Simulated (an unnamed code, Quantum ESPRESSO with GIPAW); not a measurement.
# KCaF3: reducing one 19F shielding tensor by hand

A GIPAW calculation (PBEsol, plane-wave PAW, Quantum ESPRESSO with GIPAW in a patched development version; no macroscopic shape term) gives this shielding tensor, in ppm and Cartesian axes, for one F site of KCaF3 (atom 9; bound to Ca2K3; site symmetry 1):

```
    263.07        5.27       94.00
      5.17      170.05      -10.68
     92.91       -9.87      266.23
```

The cell is the P2_1/m form of a database entry, atoms relaxed, static and at 0 K.

To turn shieldings into shifts, lines fitted to measured solids are used. 19F bound to cations with low empty d or f shells (Ca, Sc, Ti, La and kin; for O also their heavier kin), which semilocal functionals deshield too much: δ = (44.2 − σ) / 1.409, zero at CFCl3, fitted to 5 measured values, from CaF2, LaF3 and ScF3, with a scatter of 5.3 ppm r.m.s., on σ without the shape term. Kinds of site that fitted badly were split off after the misses were seen, so the scatter is that of the points kept.

**Task.** Find the isotropic shielding, the principal values, span and skew, and the reduced anisotropy and asymmetry, and turn them into shifts.

1. The isotropic value is a third of the trace: (263.07 + 170.05 + 266.23) / 3 = 233.1 ppm.

2. Line positions depend to first order on the symmetric part alone, (σ + σᵀ)/2. The antisymmetric part, at most 0.5 ppm here, drops out. Less the isotropic value, the symmetric part is

```
     29.95        5.22       93.46
      5.22      -63.07      -10.27
     93.46      -10.27       33.11
```

3. For this traceless matrix D, let p = tr(D²)/6 = 3951 and q = det(D)/2 = 237086. With φ = arccos(q / p^(3/2)) / 3 = 5.77°, the eigenvalues are 2√p cos(φ + 120°·m): 125.1, -51.6 and -73.5. So σ11 = 159.6, σ22 = 181.5 and σ33 = 358.2 ppm.

4. Span Ω = σ33 − σ11 = 198.6 ppm. Skew κ = 3(σ_iso − σ22)/Ω = 0.78.

5. In the Haeberlen order, zz is the value farthest from σ_iso (358.2), yy the nearest (181.5). The reduced anisotropy is σ_zz − σ_iso = 125.1 ppm and η = (σ_yy − σ_xx)/(σ_zz − σ_iso) = 0.17.

6. On the shift scale δ = (44.2 − σ) / 1.409: δ_iso = -134.0 ppm, δ11 = -81.9, δ22 = -97.4, δ33 = -222.8 ppm. From the shielding alone, a static powder pattern of a rigid site has its edges at δ11 and δ33 and its peak at δ22; dipolar couplings among these abundant spins would blur it. The line's scatter, 5.3 ppm, is the least error to expect on δ_iso. The slope was fitted to isotropic values, so its use on principal values is an assumption.

Wall times in the study that this comes from, which may hold more runs than are used here (PBEsol, KCaF3, 20 atoms, k-mesh 3×2×3, cutoff 55 Ry), all on 4 MPI ranks of Arm Neoverse V1, shared host:

| program | run | wall time |
| --- | --- | --- |
| Quantum ESPRESSO's pw.x | SCF | 3.2 min |
| Quantum ESPRESSO's gipaw.x | NMR shieldings | 26 min |

Each time is that of one step. Some steps read the files of earlier runs, which need not all be listed here.

[Banner, clock, file and message-heading lines were taken out of the pw.x and gipaw.x logs.]

[Logs are printed without paths, hosts, clocks, repeated set-up lines and the standing remarks that a program may print on its own settings, such as how far it seeks lower states.]

[Hosts, paths, dates, database ids (printed as entryN), source tags and the programs' standing remarks are cut or masked in the printed files.]

[This study's Quantum ESPRESSO runs used a patched development version (8.0dev).]
